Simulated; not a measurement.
# What KCdF3 (Pm-3m) distorts into

Wanted: the energy along a soft mode of KCdF3 (Pm-3m) and the structure at the end.

Main program and level: unnamed code; DFT PBEsol, scalar-relativistic, plane waves, PAW; PAW set soft_1.

## 1. The starting structure

The structure is cubic, space group Pm-3m (No. 221). Conventional cell: a = 4.385 Å, b = 4.385 Å, c = 4.385 Å, α = 90.00°, β = 90.00°, γ = 90.00°. Nearest to K lie 12 F at 3.10 Å. Nearest to Cd lie 6 F at 2.19 Å. Nearest to F lie 2 Cd at 2.19 Å and 4 K at 3.10 Å. Farther neighbours and most contacts between anions are not listed.

## 2. Response at finite wavevector

The cell comes from relaxations at this level that are not shown. Stability and thermal properties need the whole zone. Linear response on a 4×4×4 q mesh gives force constants as far as a supercell of that size would, and the tensors from the zone-centre run are typed in so that the long-range dipole term is interpolated apart.

The input, input.yaml:

```yaml
crystal:
  lattice:
    - [4.3853585298, 0.0, 0.0]
    - [0.0, 4.3853585298, 0.0]
    - [0.0, 0.0, 4.3853585298]
  atoms:
    - { symbol: K, position: [0.0, 0.0, 0.0] }
    - { symbol: Cd, position: [0.5, 0.5, 0.5] }
    - { symbol: F, position: [0.0, 0.5, 0.5] }
    - { symbol: F, position: [0.5, 0.0, 0.5] }
    - { symbol: F, position: [0.5, 0.5, 0.0] }
kpoints:
  mp_grid: { grid: [8, 8, 8] }
hamiltonian:
  xc: pbesol
  pseudopotentials: { kind: paw, paw: { folder: soft_1 }, xc_functional: pbe }
scf:
  occupations: { method: fixed }
output:
  eigenvalues: true
phonons:
  method: dfpt
  qmesh: [4, 4, 4]
  temperatures: { t_max: 1000, t_step: 50 }
  qpath:
    path:
      - [[0.0, 0.0, 0.0], [0.0, 0.5, 0.0], [0.5, 0.5, 0.0], [0.0, 0.0, 0.0], [0.5, 0.5, 0.5], [0.0, 0.5, 0.0]]
      - [[0.5, 0.5, 0.5], [0.5, 0.5, 0.0]]
    npoints: 10
  non_analytic_term:
    high_frequency_dielectric_tensor: [[2.3682, 0.0, 0.0], [0.0, 2.3682, 0.0], [0.0, 0.0, 2.3682]]
    born_effective_charges:
      - { species: K, tensor: [[1.1973, 0.0, 0.0], [0.0, 1.1973, 0.0], [0.0, 0.0, 1.1973]] }
      - { species: Cd, tensor: [[2.324, 0.0, 0.0], [0.0, 2.324, 0.0], [0.0, 0.0, 2.324]] }
      - { species: F, tensor: [[-1.7887, 0.0, 0.0], [0.0, -0.8663, 0.0], [0.0, 0.0, -0.8663]] }
      - { species: F, tensor: [[-0.8663, 0.0, 0.0], [0.0, -1.7887, 0.0], [0.0, 0.0, -0.8663]] }
      - { species: F, tensor: [[-0.8663, 0.0, 0.0], [0.0, -0.8663, 0.0], [0.0, 0.0, -1.7887]] }
    source: "zone-centre run at this cell"
```

On the command line:

```bash
$ dft run input.yaml --threads 4 --pin off --max-ram 10240MiB --backend cpu --events-out ev --progress --plain --runs-dir out
```

Numbers of over 12 decimals in the logs are rounded to 6 here.

The log of the run:

```text
Engine: dft, aarch64-unknown-linux-gnu
Pseudopotentials: kind: paw
Pseudopotential: K, paw, valence charge 9, recommended cutoff 420 eV (normal), soft_1/K.paw
Pseudopotential: Cd, paw, valence charge 20, recommended cutoff 420 eV (normal), soft_1/Cd.paw
Pseudopotential: F, paw, valence charge 7, recommended cutoff 420 eV (normal), soft_1/F.paw
Functional definition: PBEsol
  exchange = pbesol_x
  correlation = pbesol_c
Crystal: 5 atoms, lattice volume = 84.336 Å³
Basis set: ecut = 420 eV, 1647 PW (Γ), exchange–correlation on 60×60×60 points (8 copies of the dense FFT grid, shifted against one another)
Bands: 30, of which v1, the nominal top of the filled ones, is band 25 counted from 1 (24 counted from 0)
Symmetry: 48 space group operations
k-points: 35 of 512
Non-local potential: K, projectors of the file, l = 0: 3, l = 1: 2, l = 2: 2
Non-local potential: Cd, projectors of the file, l = 0: 3, l = 1: 2, l = 2: 2, l = 3: 1
Non-local potential: F, projectors of the file, l = 0: 2, l = 1: 2, l = 2: 1
PAW form: soft (Blöchl's): semilocal exchange-correlation on the pseudo side does not see the compensation charge
PAW frozen core: K, regenerated for the run's functional, and the local potential with it (the file was generated under x = pbe(κ = 0.804, μ = 0.219515), c = pbe(β = 0.066725))
PAW frozen core: Cd, regenerated for the run's functional, and the local potential with it (the file was generated under x = pbe(κ = 0.804, μ = 0.219515), c = pbe(β = 0.066725))
PAW frozen core: F, regenerated for the run's functional, and the local potential with it (the file was generated under x = pbe(κ = 0.804, μ = 0.219515), c = pbe(β = 0.066725))
PAW one-centre angular grid: K, 110 points (default); XC on 64 Gauss nodes
PAW one-centre angular grid: Cd, 590 points (default); XC on 64 Gauss nodes
PAW one-centre angular grid: F, 110 points (default); XC on 64 Gauss nodes
Initial density: superposition of atomic densities (chi_scale 0.1, normalization cell, long waves kept (reshape's long-wave potential 0.00 eV rms))
Initial wavefunctions: pseudopotential atomic-orbital guess
Functional: x = pbesol(κ = 0.804, μ = 0.123457), c = pbesol(β = 0.046)
SCF iter   1: F=—  HF=-12114.354701 eV  |F-HF|=—  |Δ(HF+E_count)|=         —  Δρ=2.08e-1  dr2=3.07e1  ethr=3.10e-3  ⟨swp⟩=4.4  Hψ=3814  notcnv=0  defer=66
preconditioner: auto → Resta (q_TF=auto, 2.501 Å⁻¹)  ε∞=3.9  [insulator: Δε(μ)=0.662 eV  Ē_g=14.906 eV  n_scr=26 (ndim 8)  ℏωp=25.6 eV  f_vac=0.069  ε∞_Penn≈3.9]
SCF iter   2: F=—  HF=-12105.863084 eV  |F-HF|=—  |Δ(HF+E_count)|=    8.49e0  Δρ=7.21e-2  dr2=2.54e0  ethr=3.10e-3  ⟨swp⟩=3.9  Hψ=2828  notcnv=0  defer=92
SCF iter   3: F=—  HF=-12105.263606 eV  |F-HF|=—  |Δ(HF+E_count)|=   5.99e-1  Δρ=2.21e-2  dr2=4.88e-1  ethr=3.10e-3  ⟨swp⟩=2.0  Hψ=2146  notcnv=0  defer=59
SCF iter   4: F=—  HF=-12105.118534 eV  |F-HF|=—  |Δ(HF+E_count)|=   1.45e-1  Δρ=5.98e-3  dr2=4.24e-2  ethr=9.76e-4  ⟨swp⟩=2.7  Hψ=1912  notcnv=0  defer=92
SCF iter   5: F=—  HF=-12105.114991 eV  |F-HF|=—  |Δ(HF+E_count)|=   3.54e-3  Δρ=2.08e-3  dr2=3.58e-3  ethr=8.47e-5  ⟨swp⟩=2.3  Hψ=1926  notcnv=0  defer=97
SCF iter   6: F=—  HF=-12105.116637 eV  |F-HF|=—  |Δ(HF+E_count)|=   1.65e-3  Δρ=5.35e-4  dr2=1.77e-4  ethr=7.16e-6  ⟨swp⟩=2.9  Hψ=1862  notcnv=0  defer=99
SCF iter   7: F=—  HF=-12105.116761 eV  |F-HF|=—  |Δ(HF+E_count)|=   1.24e-4  Δρ=6.42e-5  dr2=2.67e-6  ethr=3.53e-7  ⟨swp⟩=2.0  Hψ=1916  notcnv=0  defer=97
SCF iter   8: F=—  HF=-12105.116769 eV  |F-HF|=—  |Δ(HF+E_count)|=   8.22e-6  Δρ=1.22e-5  dr2=1.14e-7  ethr=5.35e-9  ⟨swp⟩=2.0  Hψ=1698  notcnv=0  defer=55
SCF iter   9: F=—  HF=-12105.116770 eV  |F-HF|=—  |Δ(HF+E_count)|=   5.94e-7  Δρ=2.20e-6  dr2=4.76e-9  ethr=2.29e-10  ⟨swp⟩=2.0  Hψ=1733  notcnv=0  defer=66
SCF iter  10: F=—  HF=-12105.116770 eV  |F-HF|=—  |Δ(HF+E_count)|=   2.54e-8  Δρ=5.39e-7  dr2=3.54e-10  ethr=9.53e-12  ⟨swp⟩=2.0  Hψ=1695  notcnv=0  defer=71
SCF iter  11: F=—  HF=-12105.116770 eV  |F-HF|=—  |Δ(HF+E_count)|=  6.44e-10  Δρ=3.55e-7  dr2=7.73e-11  ethr=1.00e-12  ⟨swp⟩=2.0  Hψ=1625  notcnv=0  defer=71
SCF iter  12: F=-12105.116770 eV  HF=-12105.116770 eV  |F-HF|=3.64e-12  |Δ(HF+E_count)|=  1.46e-11  Δρ=8.08e-8  dr2=4.75e-12  ethr=1.00e-12  ⟨swp⟩=10.8  Hψ=5961  notcnv=0
SCF 1 converged in 12 iterations: F = -12105.116770 eV  dr2 = 4.75e-12
  greatest PAW one-centre occupation: 1.000 electrons in one spin orbital (limit 2), on the Cd atom at site 1 (counted from 0), in its partial waves of l = 1
NSCF: frozen V_eff on 35 k-points
NSCF: frozen V_eff on 125 k-points
DFPT response loops at q = (0, 0, 0) (fractional): preconditioner auto → none (the input reference at scf.mixing.eps_inf says where Resta's filter doesn't serve); β = 0.50; Broyden in place of MSR1
NSCF: frozen V_eff on 400 k-points
DFPT response loops at q = (0, 0, 0.25) (fractional): mixed as the last ones told, above
NSCF: frozen V_eff on 250 k-points
DFPT response loops at q = (0, 0, -0.5) (fractional): mixed as the last ones told, above
NSCF: frozen V_eff on 640 k-points
DFPT response loops at q = (0, 0.25, 0.25) (fractional): mixed as the last ones told, above
NSCF: frozen V_eff on 400 k-points
DFPT response loops at q = (0, 0.25, -0.5) (fractional): mixed as the last ones told, above
NSCF: frozen V_eff on 250 k-points
DFPT response loops at q = (0, -0.5, -0.5) (fractional): mixed as the last ones told, above
NSCF: frozen V_eff on 1024 k-points
DFPT response loops at q = (0.25, 0.25, 0.25) (fractional): mixed as the last ones told, above
NSCF: frozen V_eff on 640 k-points
DFPT response loops at q = (0.25, 0.25, -0.5) (fractional): mixed as the last ones told, above
NSCF: frozen V_eff on 400 k-points
DFPT response loops at q = (0.25, -0.5, -0.5) (fractional): mixed as the last ones told, above
NSCF: frozen V_eff on 250 k-points
DFPT response loops at q = (-0.5, -0.5, -0.5) (fractional): mixed as the last ones told, above
SCF converged after 12 iterations
Free energy (F): -12105.116770 eV
Harris-Foulkes:  -12105.116770 eV  (|F-HF|=3.64e-12)
Internal energy: -12105.116770 eV  (E = F + TS)
E sigma→0 (E₀):  -12105.116770 eV
Fermi energy:    3.943391 eV
--- Per-component energies (eV) ---
  E_band       = -697.681806
  E_kinetic    = 1286.147212
  E_local      = -6505.914962  (includes V_loc(G=0)·N_el)
  E_nonlocal   = 402.929763
  E_hartree    = 2789.877393
  E_xc         = -516.046956
  E_vxc        = -652.458316  (∫ρ·V_xc dr)
  E_paw        = -5388.352051  (= ΣΔE_a)
  E_vpaw       = -808.142396  (= ΣTr[D̂ρ^β])
  E_aug_tail   = 0.002202  (compensation charges beyond the density's cutoff)
  E_ewald      = -4174.336546
  E_core_change = 0.577174  (= ΣΔE_core)
  E_smearing   = -0.000000  (= −TS)
  E_closure    = -0.000000  (closes the sum)
  Σ components = -12105.116770   (vs F -12105.116770, Δ=0.00e0)
--- Band table (eV; the first three rows and the last of 35) ---
  k-point 0: bands = [... 21 lower, 2.1032, 2.1631, 2.1631, 2.1631, 6.9032, 12.1362, 12.1362, 12.5074, ... 1 higher]
  k-point 1: bands = [... 21 lower, 2.1114, 2.1256, 2.1738, 2.1738, 7.1701, 12.1583, 12.2339, 12.5995, ... 1 higher]
  k-point 2: bands = [... 21 lower, 2.1096, 2.1096, 2.2236, 2.2236, 7.8869, 11.8975, 12.4788, 13.1197, ... 1 higher]
  k-point 34: bands = [... 21 lower, 2.5232, 2.5232, 3.9434, 3.9434, 11.5804, 11.5804, 11.5804, 12.7265, ... 1 higher]
--- Phonons (Γ-DFPT): 4 representative perturbations + reference (Σ response iterations 13) ---
  ASR residual: 2.261e-4 → 0.000e0 eV/Å²; symmetrization residual: 8.838e-6 eV/Å²
  ASR residual per site (eV/Å²): 3.64e-5 1.31e-5 2.26e-4 2.26e-4 2.26e-4
  Γ frequencies (cm⁻¹): -42.28 -42.28 -42.28 0.00 0.00 0.00 33.47 33.47 33.47 124.46 124.46 124.46 426.91 426.91 426.91
--- Phonons (arbitrary-q DFPT): 10 irreducible q on the 4×4×4 mesh ---
  q = [0.0000, 0.0000, 0.0000] (star 1, of the zone-centre solve; hermiticity 1.56e-6, symmetrization 1.21e-11): -42.28 -42.28 -42.28 -0.00 0.00 0.00 33.47 33.47 33.47 124.46 124.46 124.46 426.91 426.91 426.91
  q = [0.0000, 0.0000, 0.2500] (star 6, 9 solved perturbations in 1560 linear systems a pass and spin channel, the states on 200 of 512 k-point pairs; hermiticity 7.22e-7, symmetrization 1.57e-12): -37.55 -37.55 17.76 17.76 49.64 56.79 56.79 81.76 116.87 116.87 119.38 195.73 426.49 426.49 469.61
  q = [0.0000, 0.0000, -0.5000] (star 3, 9 solved perturbations in 975 linear systems a pass and spin channel, the states on 125 of 512 k-point pairs; hermiticity 1.05e-6, symmetrization 7.88e-12): -30.99 -30.99 14.69 14.69 61.44 88.97 88.97 97.93 97.93 104.79 136.70 220.14 426.08 426.08 451.20
  q = [0.0000, 0.2500, 0.2500] (star 12, 9 solved perturbations in 2460 linear systems a pass and spin channel, the states on 320 of 512 k-point pairs; hermiticity 1.07e-6, symmetrization 1.31e-13): -59.05 -38.51 -28.76 42.40 45.03 58.50 80.86 103.01 109.93 123.14 161.42 195.86 385.31 426.08 484.88
  q = [0.0000, 0.2500, -0.5000] (star 12, 15 solved perturbations on 200 of 512 k-point pairs; hermiticity 8.73e-7, symmetrization 8.70e-13): -72.36 -32.29 -8.08 10.55 45.52 83.50 93.02 93.35 113.36 155.04 163.66 213.23 364.90 425.66 480.86
  q = [0.0000, -0.5000, -0.5000] (star 3, 9 solved perturbations in 975 linear systems a pass and spin channel, the states on 125 of 512 k-point pairs; hermiticity 8.99e-7, symmetrization 7.63e-13): -96.57 -45.85 -45.85 34.26 75.39 75.39 77.22 118.77 118.77 176.73 201.36 201.36 326.59 425.24 485.15
  q = [0.2500, 0.2500, 0.2500] (star 8, 4 solved perturbations in 1376 linear systems a pass and spin channel, the states on 512 of 512 k-point pairs; hermiticity 6.26e-7, symmetrization 2.13e-12): -64.21 -52.37 -52.37 4.14 4.14 57.53 116.72 116.72 124.65 156.93 156.93 194.59 384.78 384.78 498.27
  q = [0.2500, 0.2500, -0.5000] (star 12, 9 solved perturbations in 2460 linear systems a pass and spin channel, the states on 320 of 512 k-point pairs; hermiticity 7.52e-7, symmetrization 2.81e-12): -77.52 -64.05 -51.10 -22.64 20.03 45.08 118.14 138.19 147.65 155.51 169.12 206.74 355.53 384.24 498.75
  q = [0.2500, -0.5000, -0.5000] (star 6, 9 solved perturbations in 1560 linear systems a pass and spin channel, the states on 200 of 512 k-point pairs; hermiticity 6.41e-7, symmetrization 9.06e-13): -97.10 -70.40 -70.40 3.51 3.51 21.78 137.45 150.74 150.74 174.29 195.53 195.53 326.51 372.27 503.16
  q = [-0.5000, -0.5000, -0.5000] (star 1, 4 solved perturbations in 350 linear systems a pass and spin channel, the states on 125 of 512 k-point pairs; hermiticity 8.11e-10, symmetrization 7.77e-12): -97.64 -97.64 -97.64 -20.06 -20.06 -20.06 172.38 172.38 172.38 184.52 184.52 184.52 326.42 326.42 508.67
  sum rule: each row above includes the acoustic sum rule's correction from the zone centre's row sums; it moved no ω² by more than (1.80 cm⁻¹)²
  mesh force constants: q→R imaginary residual 7.19e-19; ASR residual 2.261e-4 → 0.000e0 eV/Å²; symmetrization residual 1.243e-14 eV/Å²
  interpolated dispersion: 63 rows × 15 modes
  density of states and harmonic sums: on the 16×16×16 q-mesh, interpolated from the force constants of a 4×4×4 supercell (with the dipole–dipole term of supplied tensors)
  largest difference from the sums on the solved wave vectors: F 1.30e-1 eV, S 1.47e-4 and C_V 1.79e-5 eV/K
  zero-point energy: 0.137848 eV/cell   skipped modes (ω ≤ 0): 551, of them read as no rigid motion or as one in doubt: 548 (3.341e0 modes/cell left out, lowest -97.64 cm⁻¹)   left out of the sums: 2.23e-1 of the cell's modes: C_V's classical limit lies that fraction below 3 k_B per atom; for a crystal, a wire or a layer, F and S can be off by more, and a phonons.interpolated_qmesh denser along its periods is the remedy for the sampling
```

It took 14 min on 4 threads of Arm Neoverse V1, shared host; peak memory 2.9 GiB; 57 min of CPU time.

In the SCF lines HF is the Harris–Foulkes energy and dr2 the Hartree energy of the density residual, in eV; the loop may stop once dr2 is under the threshold and the program's other checks hold. Hψ counts applications of the Hamiltonian.

This step gave:

```yaml
gap_on_the_k_mesh: 2.960 eV
volume_per_atom: 16.87 Å³
sum_rule_residual_before_enforcement: 2.26e-4 eV/Å²
lowest_frequency_on_the_path: -97.64 cm⁻¹
point_group: m-3m
highest_frequency_on_the_path_or_at_a_solved_wavevector: 508.7 cm⁻¹
highest_optical_mode_at_the_zone_centre_no_lo_to_term: 426.9 cm⁻¹
lowest_optical_zone_centre_mode: -42.28 cm⁻¹
lowest_mode_on_the_q_mesh_acoustic_modes_at_gamma_apart: -97.64 cm⁻¹
```

Frequencies (cm⁻¹) solved at each irreducible wavevector; negative means imaginary. Frequencies by wavevector, by row:

```csv
q in reciprocal lattice units,star,mode 1,mode 2,mode 3,mode 4,mode 13,mode 14,mode 15
0 0 0,1,-42.3,-42.3,-42.3,0,426.9,426.9,426.9
0 0 0.25,6,-37.5,-37.5,17.8,17.8,426.5,426.5,469.6
0 0 -0.5,3,-31,-31,14.7,14.7,426.1,426.1,451.2
0 0.25 0.25,12,-59,-38.5,-28.8,42.4,385.3,426.1,484.9
0 0.25 -0.5,12,-72.4,-32.3,-8.1,10.6,364.9,425.7,480.9
0 -0.5 -0.5,3,-96.6,-45.9,-45.9,34.3,326.6,425.2,485.1
0.25 0.25 0.25,8,-64.2,-52.4,-52.4,4.1,384.8,384.8,498.3
0.25 0.25 -0.5,12,-77.5,-64,-51.1,-22.6,355.5,384.2,498.8
0.25 -0.5 -0.5,6,-97.1,-70.4,-70.4,3.5,326.5,372.3,503.2
-0.5 -0.5 -0.5,1,-97.6,-97.6,-97.6,-20.1,326.4,326.4,508.7
```

Interpolated from a 4×4×4 q mesh, with the LO-TO term (at Γ the limit along the path; where Γ stands inside the path, tables give the limit on arrival). The phonon branches at the labelled points (cm⁻¹):

```csv
point,branch 1,branch 2,branch 3,branch 4,branch 12,branch 13,branch 14,branch 15
Γ,-42,-42,0,0,185,427,427,485
halfway,-38,-38,18,18,196,426,426,470
X,-31,-31,15,15,220,426,426,451
halfway,-72,-32,-8,11,213,365,426,481
M,-97,-46,-46,34,201,327,425,485
halfway,-59,-38,-29,42,196,385,426,485
Γ,-42,-42,0,0,185,427,427,485
halfway,-64,-52,-52,4,195,385,385,498
R,-98,-98,-98,-20,184,326,326,509
halfway,-78,-64,-51,-23,207,356,384,499
X,-31,-31,15,15,220,426,426,451
jump to R,-98,-98,-98,-20,184,326,326,509
halfway,-97,-70,-70,4,196,326,372,503
M,-97,-46,-46,34,201,327,425,485
```

Symmetry leaves 10 wavevectors to solve. The lowest mode among them, the acoustic zeros apart, lies at q = (-0.5, -0.5, -0.5) and is imaginary, 97.6i cm⁻¹, so the energy falls along it.

## 3. The mode frozen in, largest atomic shift 0 Å

The mode followed lies at q = (-0.5, -0.5, -0.5) with frequency 97.6i cm⁻¹ and is 3-fold degenerate, the softest among the wavevectors solved. At small amplitude the distorted cell has space group no. 140 by a symmetry search on the positions. The undistorted cell that holds it gives the zero of energy on the same k mesh.

System of this step: KCdF3. Symmetry: Pm-3m, No. 221, cubic system. The conventional cell has a = 4.385 Å, b = 4.385 Å, c = 4.385 Å, α = 90.00°, β = 90.00°, γ = 90.00°. K has 12 F at 3.10 Å nearest. Nearest to Cd lie 6 F at 2.19 Å. Nearest to F lie 2 Cd at 2.19 Å and 4 K at 3.10 Å. Farther neighbours and most contacts between anions are not listed.

The input, input.yaml:

```yaml
crystal:
  lattice:
    - [4.3853585298, 4.3853585298, 0.0]
    - [4.3853585298, 0.0, 4.3853585298]
    - [4.3853585298, 0.0, -4.3853585298]
  atoms:
    - { symbol: K, position: [0.0, 0.0, 0.0] }
    - { symbol: K, position: [0.0, 0.5, 0.5] }
    - { symbol: Cd, position: [0.5, 0.25, 0.75] }
    - { symbol: Cd, position: [0.5, 0.75, 0.25] }
    - { symbol: F, position: [0.5, 0.5, 0.0] }
    - { symbol: F, position: [0.5, 0.0, 0.5] }
    - { symbol: F, position: [0.0, 0.5, 0.0] }
    - { symbol: F, position: [0.0, 0.0, 0.5] }
    - { symbol: F, position: [0.5, 0.0, 1.0] }
    - { symbol: F, position: [0.5, 0.5, 0.5] }
kpoints:
  mp_grid: { grid: [6, 6, 6] }
hamiltonian:
  xc: pbesol
  pseudopotentials: { kind: paw, paw: { folder: soft_1 }, xc_functional: pbe }
scf:
  occupations: { method: gaussian, width: 0.02 }
output:
  forces: true
  stress: true
  eigenvalues: true
```

The log of the run:

```text
[...]
Crystal: 10 atoms, lattice volume = 168.673 Å³
Basis set: ecut = 420 eV, 3287 PW (Γ), exchange–correlation on 90×90×90 points (8 copies of the dense FFT grid, shifted against one another)
Bands: 60, of which v1, the nominal top of the filled ones, is band 50 counted from 1 (49 counted from 0)
Symmetry: 96 space group operations
[...]
k-points: 16 of 216
[...]
k-point 0: bands = [... 46 lower, 2.5232, 2.5232, 3.9433, 3.9433, 6.9031, 11.5804, 11.5804, 11.5804, ... 4 higher]
  k-point 1: bands = [... 46 lower, 2.4617, 2.4938, 3.7709, 3.7709, 7.2491, 11.1794, 11.7893, 11.7893, ... 4 higher]
  k-point 2: bands = [... 46 lower, 2.4145, 2.4147, 3.3291, 3.3291, 8.1148, 10.3081, 12.2924, 12.2924, ... 4 higher]
  k-point 15: bands = [... 46 lower, 2.3399, 2.4430, 2.8312, 3.6218, 9.6793, 10.3086, 11.0437, 11.7039, ... 4 higher]
[key lines of the parts left out:]
SCF converged after 9 iterations
Free energy (F): -24210.233489 eV
Fermi energy:    5.423297 eV
P = ⅓ Tr σ = 0.0038 GPa (0.038 kbar)
```

The job ended after 3 s (4 threads; peak memory 0.59 GiB; 11 s of CPU time).

This step gave:

- pressure: 0.003767 GPa
- energy from the undistorted cell: 0 meV/atom

At this level the gap is 2.96 eV on the k-mesh of the self-consistent run, which can miss the band edges.

(Continued in part 2 of 3.)

[Logs are printed without paths, hosts, clocks, repeated set-up lines and the standing remarks that a program may print on its own settings, such as how far it seeks lower states.]

[Hosts, paths, dates, database ids (printed as entryN), source tags and the programs' standing remarks are cut or masked in the printed files.]
